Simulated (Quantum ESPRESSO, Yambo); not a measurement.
# CsI (Pm-3m): G0W0 in Yambo against the bands

How does the gap of CsI (Pm-3m) converge in the bands?

Main program and level: Yambo 5.3.0; PBE and many-body steps on it, plane waves.

## 1. Set-up

The structure is cubic, space group Pm-3m (No. 221). Conventional cell: a = 4.567 Å, b = 4.567 Å, c = 4.567 Å, α = 90.00°, β = 90.00°, γ = 90.00°. Nearest to Cs lie 8 I at 3.95 Å. I has 8 Cs at 3.95 Å nearest. Farther neighbours and most contacts between anions are not listed.

As a file:

```cif
data_structure
_symmetry_space_group_name_H-M 'P 1'
_symmetry_Int_Tables_number 1
_cell_length_a 4.5667
_cell_length_b 4.5667
_cell_length_c 4.5667
_cell_angle_alpha 90.000
_cell_angle_beta 90.000
_cell_angle_gamma 90.000
_cell_volume 95.24
loop_
_atom_site_label
_atom_site_type_symbol
_atom_site_fract_x
_atom_site_fract_y
_atom_site_fract_z
_atom_site_occupancy
Cs1 Cs 0.00000 0.00000 0.00000 1
I2 I 0.50000 0.50000 0.50000 1
```

The cell and positions come from the Crystallography Open Database and are kept as given unless a step says otherwise. Spin-orbit coupling is left out unless a step names it.

## 2. 40 bands

This step: Yambo 5.3.0; G0W0 on PBE, plane waves, norm-conserving pseudopotentials.

Now the one-shot GW correction: screening in the RPA, then the self-energy of the levels asked for.

Input file gw1.in:

```
HF_and_locXC
gw0
dyson
ppa
em1d
rim_cut
RandQpts= 1000000
RandGvec= 1 RL
EXXRLvcs= 76 Ry
VXCRLvcs= 304 Ry
Chimod= "HARTREE"
% BndsRnXp
 1 | 40 |
%
NGsBlkXp= 11 Ry
% LongDrXp
 1 | 1 | 1 |
%
% GbndRnge
 1 | 40 |
%
DysSolver= "n"
ExtendOut
PPAPntXp= 27.21138 eV
% QPkrange
 6 | 6 | 16 | 19 |
 1 | 1 | 16 | 19 |
%
```

On the command line:

```
OMP_NUM_THREADS=1 mpirun -n 8 yambo -F gw1.in -J gw1 -C gw1 > gw1.log
```

Log:

```text
 Yambo, version 5.3.0

 [02] CORE Variables Setup
 =========================

  [... cell, symmetries and grids as in the set-up ...]

  [02.05] Energies & Occupations
  ==============================

  [X] === General ===
  [X] Electronic Temperature                        :  0.000000  0.000000 [eV K]
  [X] Bosonic    Temperature                        :  0.000000  0.000000 [eV K]
  [X] Finite Temperature mode                       : no
  [X] El. density                                   :  0.35700E+24 [cm-3]
  [X] Fermi Level                                   :  4.500340 [eV]

  [X] === Gaps and Widths ===
  [X] Conduction Band Min                           :  3.887359 [eV]
  [X] Valence Band Max                              :  0.000000 [eV]
  [X] Filled Bands                                  :  17
  [X] Empty Bands                                   :    18   414
  [X] Direct Gap                                    :  3.972813 [eV]
  [X] Direct Gap localized at k                     :  1
  [X] Indirect Gap                                  :  3.887359 [eV]
  [X] Indirect Gap between kpts                     :   6   1
  [X] Last valence band width                       :  1.295029 [eV]
  [X] 1st conduction band width                     :  3.311567 [eV]

 [03] Transferred momenta grid and indexing
 ==========================================

 IBZ Q-points                                      :  10
 BZ  Q-points                                      :   64

 K/Q-points units:
 rlu = crystal or reduced units; cc = cartesian coordinates; iku = interal k-units

 Q [ 1]         [rlu]:  0.000000  0.000000  0.000000
 Q [ 2]         [rlu]:  0.000000  0.000000  0.250000
 Q [ 3]         [rlu]:  0.000000  0.000000 -0.500000
 Q [ 4]         [rlu]:  0.000000  0.250000  0.250000
 Q [ 5]         [rlu]:  0.000000  0.250000 -0.500000
 Q [ 6]         [rlu]:  0.000000 -0.500000 -0.500000
 Q [ 7]         [rlu]:  0.250000  0.250000  0.250000
 Q [ 8]         [rlu]:  0.250000  0.250000 -0.500000
 Q [ 9]         [rlu]:  0.250000 -0.500000 -0.500000
 Q [10]         [rlu]: -0.500000 -0.500000 -0.500000

 [04] Coloumb potential Random Integration (RIM)
 ===============================================

  [04.01] RIM initialization
  ==========================

  * Diagonal components only detected *

  8 x (sBL volume)        :  0.048244 [a.u.]
  sBZ random points       :  1000000
  Points outside the sBZ  :   7992674
  RL volume               :  0.385954 [a.u.]
  Integrated volume       :  0.386308 [a.u.]

  [04.02] RIM integrals
  =====================

  Gamma point sphere radius             :  0.066034 [a.u.]
  Points outside the sphere             :   799758
  [Int_sBZ(q=0) 1/q^2]*(Vol_sBZ)^(-1/3) =:  7.677921
                                 should be <:  7.795600

  Summary of Coulomb integrals for non-metallic bands |Q|[au] RIM/Bare

  Q [1] 0.100000E-4 0.984904 * Q [2] 0.182020 1.050352
  Q [4] 0.257415 1.048056 * Q [7] 0.315267 1.034451
  Q [3] 0.364040 1.019613 * Q [5] 0.407009 1.017752
  Q [8] 0.445856 1.015471 * Q [6] 0.514830 1.012155
  Q [9] 0.546059 1.010963 * Q [10] 0.630535 1.008585

 [WARNING] [Xp] User bands 1-40 break level degeneracy

 [05] Dipoles
 ============

  [05.01] Setup: observables and procedures
  =========================================

  [WARNING] [x,Vnl] slows the Dipoles computation. To neglect it rename the ns.kb_pp file

 [06] Dynamic Dielectric Matrix (PPA)
 ====================================

 [SLK-Inversion]  Pools        :  2
 [SLK-Inversion]  BLACS grid   :  2  2

 [WR./gw1//ndb.pp]---------------------------------------------------------------
  Brillouin Zone Q/K grids (IBZ/BZ)                :   10   64   10   64
  RL vectors                                       :   8829 [WF]
  Coulomb cutoff potential                         : none
  Electronic Temperature                           :  0.000000 [K]
  Bosonic    Temperature                           :  0.000000 [K]
  PPA    diel. fun.  energies                      : Perdew, Burke & Ernzerhof(X)+Perdew, Burke & Ernzerhof(C)
  wavefunctions                                    : Perdew, Burke & Ernzerhof(X)+Perdew, Burke & Ernzerhof(C)
  Global Gauge                                     : length
  X matrix size                                    :   437
  X band range                                     :    1   40
  X e/h energy range                               : -1.000000 -1.000000 [eV]
  X Time ordering                                  : R
  X Hxc Kernel                                     : HARTREE
  X Drude frequency                                :  0.000000  0.000000
  X poles                                          :  100.0000 [o/o]
  RL vectors in the sum                            :   8829
  [r,Vnl] included                                 : yes
  Field direction                                  :  0.577350E-5  0.577350E-5  0.577350E-5
  BZ energy Double Grid                            : no
  BZ energy DbGd points                            : 0
  BZ Q point size factor                           : -1.000000
  X Optical Averaged directions                    : none

 [07] Local Exchange-Correlation + Non-Local Fock
 ================================================

 [VXC] Plane waves :   57555
 [EXS] Plane waves :   7153

 QP @ state[ 1 ] K range:  1  1
 QP @ state[ 1 ] b range:  16  19
 QP @ state[ 2 ] K range:   6   6
 QP @ state[ 2 ] b range:  16  19

 [xc] Functional : Perdew, Burke & Ernzerhof(X)+Perdew, Burke & Ernzerhof(C)
 [xc] LIBXC used to calculate xc functional
  PP Number of Atomic Species                      :  2
  NLCC RL compoments                               :   57555
  PP Number of Atomic Species                      :  2
  NLCC RL compoments                               :   57555

 [xc] E_xc :  -25.08192 [Ha]
      E_xc :  -50.16385 [Ry]

  Local XC kind (lXC) : Perdew, Burke & Ernzerhof(X)+Perdew, Burke & Ernzerhof(C)
  Non-Local XC kind (nlXC) : Hartree-Fock

  Corrections @ K [1] :  [eV]
 <16|nlXC|16> = -16.09349 -0.11840E-16 <16|lXC|16> = -13.12567 -0.94408E-16
 <17|nlXC|17> = -16.09340 -0.58226E-18 <17|lXC|17> = -13.12567 -0.28028E-16
 <18|nlXC|18> = -3.927436 -0.24978E-17 <18|lXC|18> = -7.598691  0.37763E-15
 <19|nlXC|19> = -3.361523  0.12848E-17 <19|lXC|19> = -7.045202 -0.64906E-16

  Corrections @ K [6] :  [eV]
 <16|nlXC|16> = -15.58550 -0.59823E-17 <16|lXC|16> = -12.30860  0.18882E-15
 <17|nlXC|17> = -16.17147  0.47049E-17 <17|lXC|17> = -13.22670 -0.94408E-16
 <18|nlXC|18> = -3.298994 -0.60863E-18 <18|lXC|18> = -6.996225  0.43964E-21
 <19|nlXC|19> = -4.113268 -0.15259E-17 <19|lXC|19> = -7.987631 -0.47204E-16

 [08] Dyson equation: Newton solver
 ==================================

  [08.01] G0W0 (W PPA)
  ====================

  [  GW  ] Bands range     :    1   40
  [GW/PPA] G damping       :  0.100000 [eV]

  QP @ state[ 1 ] K range:  1  1
  QP @ state[ 1 ] b range:  16  19
  QP @ state[ 2 ] K range:   6   6
  QP @ state[ 2 ] b range:  16  19

   Sc/G bands                                       :    1   40
   Sc/G damping                                     :  0.100000 ev
   Sc bands terminator                              : no
   Sx RL components                                 :   7153

   QP @ state[ 1 ] K range                          :  1  1
   QP @ state[ 1 ] b range                          :  16  19
   QP @ state[ 2 ] K range                          :   6   6
   QP @ state[ 2 ] b range                          :  16  19
   GF energies kind                                 : Perdew, Burke & Ernzerhof(X)+Perdew, Burke & Ernzerhof(C)
   GF WF`s kind                                     : Perdew, Burke & Ernzerhof(X)+Perdew, Burke & Ernzerhof(C)
   Xs energies kind                                 : Perdew, Burke & Ernzerhof(X)+Perdew, Burke & Ernzerhof(C)
   Xs WF`s kind                                     : Perdew, Burke & Ernzerhof(X)+Perdew, Burke & Ernzerhof(C)

 [11] Game Over & Game summary
```

Elapsed: 77 s, on 8 MPI ranks of Arm Neoverse V1, shared host; peak memory 3.8 GiB.

Numbers from this step:

```yaml
g0w0_gap_on_the_points_computed: 5.516 eV
starting_gap_on_the_mesh: 3.887 eV
k_of_the_valence_top: 0, -0.5, -0.5
k_of_the_conduction_bottom: 0, 0, 0
least_direct_g0w0_gap_on_the_computed_points: 5.624 eV
z_at_the_valence_top: 0.8306
z_at_the_conduction_bottom: 0.8647
```

The gap on the mesh goes from 3.89 eV to 5.52 eV, a correction of +1.63 eV.

## 3. 66 bands

gw2.in, as its differences from gw1.in of step 2:

```diff
@@ -12,3 +12,3 @@
 % BndsRnXp
- 1 | 40 |
+ 1 | 66 |
 %
@@ -19,3 +19,3 @@
 % GbndRnge
- 1 | 40 |
+ 1 | 66 |
 %
```

On the command line:

```
OMP_NUM_THREADS=1 mpirun -n 8 yambo -F gw2.in -J gw2 -C gw2 > gw2.log
```

Log:

```text
 Yambo, version 5.3.0

 [02] CORE Variables Setup
 =========================

  [... cell, symmetries and grids as in the set-up ...]

  [02.05] Energies & Occupations
  ==============================

  [X] === General ===
  [X] Electronic Temperature                        :  0.000000  0.000000 [eV K]
  [X] Bosonic    Temperature                        :  0.000000  0.000000 [eV K]
  [X] Finite Temperature mode                       : no
  [X] El. density                                   :  0.35700E+24 [cm-3]
  [X] Fermi Level                                   :  4.500340 [eV]

  [X] === Gaps and Widths ===
  [X] Conduction Band Min                           :  3.887359 [eV]
  [X] Valence Band Max                              :  0.000000 [eV]
  [X] Filled Bands                                  :  17
  [X] Empty Bands                                   :    18   414
  [X] Direct Gap                                    :  3.972813 [eV]
  [X] Direct Gap localized at k                     :  1
  [X] Indirect Gap                                  :  3.887359 [eV]
  [X] Indirect Gap between kpts                     :   6   1
  [X] Last valence band width                       :  1.295029 [eV]
  [X] 1st conduction band width                     :  3.311567 [eV]

 [03] Transferred momenta grid and indexing
 ==========================================

 IBZ Q-points                                      :  10
 BZ  Q-points                                      :   64

 K/Q-points units:
 rlu = crystal or reduced units; cc = cartesian coordinates; iku = interal k-units

 Q [ 1]         [rlu]:  0.000000  0.000000  0.000000
 Q [ 2]         [rlu]:  0.000000  0.000000  0.250000
 Q [ 3]         [rlu]:  0.000000  0.000000 -0.500000
[...]
NLCC RL compoments                               :   57555
  PP Number of Atomic Species                      :  2
  NLCC RL compoments                               :   57555

 [xc] E_xc :  -25.08192 [Ha]
      E_xc :  -50.16385 [Ry]

  Local XC kind (lXC) : Perdew, Burke & Ernzerhof(X)+Perdew, Burke & Ernzerhof(C)
  Non-Local XC kind (nlXC) : Hartree-Fock

  Corrections @ K [1] :  [eV]
 <16|nlXC|16> = -16.09349 -0.11840E-16 <16|lXC|16> = -13.12567 -0.94408E-16
 <17|nlXC|17> = -16.09340 -0.58226E-18 <17|lXC|17> = -13.12567 -0.28028E-16
 <18|nlXC|18> = -3.927436 -0.24978E-17 <18|lXC|18> = -7.598691  0.37763E-15
[...]
Corrections @ K [6] :  [eV]
[...]
<18|nlXC|18> = -3.298994 -0.60863E-18 <18|lXC|18> = -6.996225  0.43964E-21
 <19|nlXC|19> = -4.113268 -0.15259E-17 <19|lXC|19> = -7.987631 -0.47204E-16

 [08] Dyson equation: Newton solver
 ==================================

  [08.01] G0W0 (W PPA)
  ====================

  [  GW  ] Bands range     :    1   66
  [GW/PPA] G damping       :  0.100000 [eV]

  QP @ state[ 1 ] K range:  1  1
  QP @ state[ 1 ] b range:  16  19
  QP @ state[ 2 ] K range:   6   6
  QP @ state[ 2 ] b range:  16  19

   Sc/G bands                                       :    1   66
   Sc/G damping                                     :  0.100000 ev
   Sc bands terminator                              : no
   Sx RL components                                 :   7153

   QP @ state[ 1 ] K range                          :  1  1
   QP @ state[ 1 ] b range                          :  16  19
   QP @ state[ 2 ] K range                          :   6   6
   QP @ state[ 2 ] b range                          :  16  19
   GF energies kind                                 : Perdew, Burke & Ernzerhof(X)+Perdew, Burke & Ernzerhof(C)
   GF WF`s kind                                     : Perdew, Burke & Ernzerhof(X)+Perdew, Burke & Ernzerhof(C)
   Xs energies kind                                 : Perdew, Burke & Ernzerhof(X)+Perdew, Burke & Ernzerhof(C)
   Xs WF`s kind                                     : Perdew, Burke & Ernzerhof(X)+Perdew, Burke & Ernzerhof(C)

 [11] Game Over & Game summary
```

Wall time 2.1 min (8 MPI ranks); peak memory 3.8 GiB; 15 min of CPU time.

This step gave:

- G0W0 gap on the points computed: 5.508 eV
- starting gap on the mesh: 3.887 eV
- k of the valence top: 0, -0.5, -0.5
- k of the conduction bottom: 0, 0, 0
- least direct G0W0 gap on the computed points: 5.613 eV
- Z at the valence top: 0.8208
- Z at the conduction bottom: 0.8595

Against the run before, the gap moves by −0.008 eV.

## 4. 117 bands

gw3.in, as its differences from gw2.in of step 3:

```diff
@@ -12,3 +12,3 @@
 % BndsRnXp
- 1 | 66 |
+ 1 | 117 |
 %
@@ -19,3 +19,3 @@
 % GbndRnge
- 1 | 66 |
+ 1 | 117 |
 %
```

On the command line:

```
OMP_NUM_THREADS=1 mpirun -n 8 yambo -F gw3.in -J gw3 -C gw3 > gw3.log
```

Log:

```text
 Yambo, version 5.3.0

 [02] CORE Variables Setup
 =========================

  [... cell, symmetries and grids as in the set-up ...]

  [02.05] Energies & Occupations
  ==============================

  [X] === General ===
  [X] Electronic Temperature                        :  0.000000  0.000000 [eV K]
  [X] Bosonic    Temperature                        :  0.000000  0.000000 [eV K]
  [X] Finite Temperature mode                       : no
  [X] El. density                                   :  0.35700E+24 [cm-3]
[...]
QP @ state[ 1 ] b range                          :  16  19
   QP @ state[ 2 ] K range                          :   6   6
   QP @ state[ 2 ] b range                          :  16  19
   GF energies kind                                 : Perdew, Burke & Ernzerhof(X)+Perdew, Burke & Ernzerhof(C)
   GF WF`s kind                                     : Perdew, Burke & Ernzerhof(X)+Perdew, Burke & Ernzerhof(C)
   Xs energies kind                                 : Perdew, Burke & Ernzerhof(X)+Perdew, Burke & Ernzerhof(C)
   Xs WF`s kind                                     : Perdew, Burke & Ernzerhof(X)+Perdew, Burke & Ernzerhof(C)

 [11] Game Over & Game summary
```

It took 3 min on 8 MPI ranks; peak memory 3.7 GiB; 23 min of CPU time.

This step gave:

```yaml
g0w0_gap_on_the_points_computed: 5.587 eV
starting_gap_on_the_mesh: 3.887 eV
k_of_the_valence_top: 0, -0.5, -0.5
k_of_the_conduction_bottom: 0, 0, 0
least_direct_g0w0_gap_on_the_computed_points: 5.688 eV
```

Against the run before, the gap moves by +0.079 eV.

[end of part 1 of 2]

[Paths, hosts, dates, memory and timing lines, banners, echoed tables and standing remarks are left out of the program output.]

[Logs are printed without paths, hosts, clocks, repeated set-up lines and the standing remarks that a program may print on its own settings, such as how far it seeks lower states.]

[Runs of the session that timed out or met a known fault of the program may be left out.]

[Hosts, paths, dates, database ids (printed as entryN), source tags and the programs' standing remarks are cut or masked in the printed files.]

[This study's Quantum ESPRESSO runs used version 7.5.]
